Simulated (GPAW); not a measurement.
An input for GPAW 26.7.0 (CaF2 (Fluorite)):

```python
import json
import numpy as np
from gpaw.mpi import world
from gpaw.response.g0w0 import G0W0

gw = G0W0('full.gpw',
    filename='gw',
    kpts=[0, 12],
    bands=(10, 14),
    ecut=175,
    nbands=214,
    integrate_gamma='WS',
    ppa=True)
gw.calculate()
res = {mode: {k: v for k, v in r.items() if k != 'sigma_eskwn'}
       for mode, r in gw.all_results.items()}

if world.rank == 0:
    with open('result.json', 'w') as f:
        json.dump(res, f, default=lambda x: x.tolist())
```

```sh
mpirun -n 8 gpaw python run.py
```

The stored states that it reads are on a 6×6×6 mesh. It takes space group Fm-3m (No. 225, cubic). Conventional cell: a = 5.462 Å, b = 5.462 Å, c = 5.462 Å, α = 90.00°, β = 90.00°, γ = 90.00°. Ca has 8 F at 2.37 Å nearest. F has 4 Ca at 2.37 Å nearest. Farther neighbours and most contacts between anions are not listed.

Q: Estimate wall time and host memory on 8 MPI ranks of AMD EPYC 9R45, shared host.

It took 1.9 min; on shared hardware allow 56 s to 3.7 min. Peak host memory was 2.5 GiB.

The screening grows as filled bands × empty bands × pairs of k points, times the square of the screening basis for the matrix.

[Paths, hosts, dates, memory and timing lines, banners, echoed tables and standing remarks are left out of the program output.]

[Logs are printed without paths, hosts, clocks, repeated set-up lines and the standing remarks that a program may print on its own settings, such as how far it seeks lower states.]

[Runs of the session that timed out or met a known fault of the program may be left out.]

[Hosts, paths, dates, database ids (printed as entryN), source tags and the programs' standing remarks are cut or masked in the printed files.]
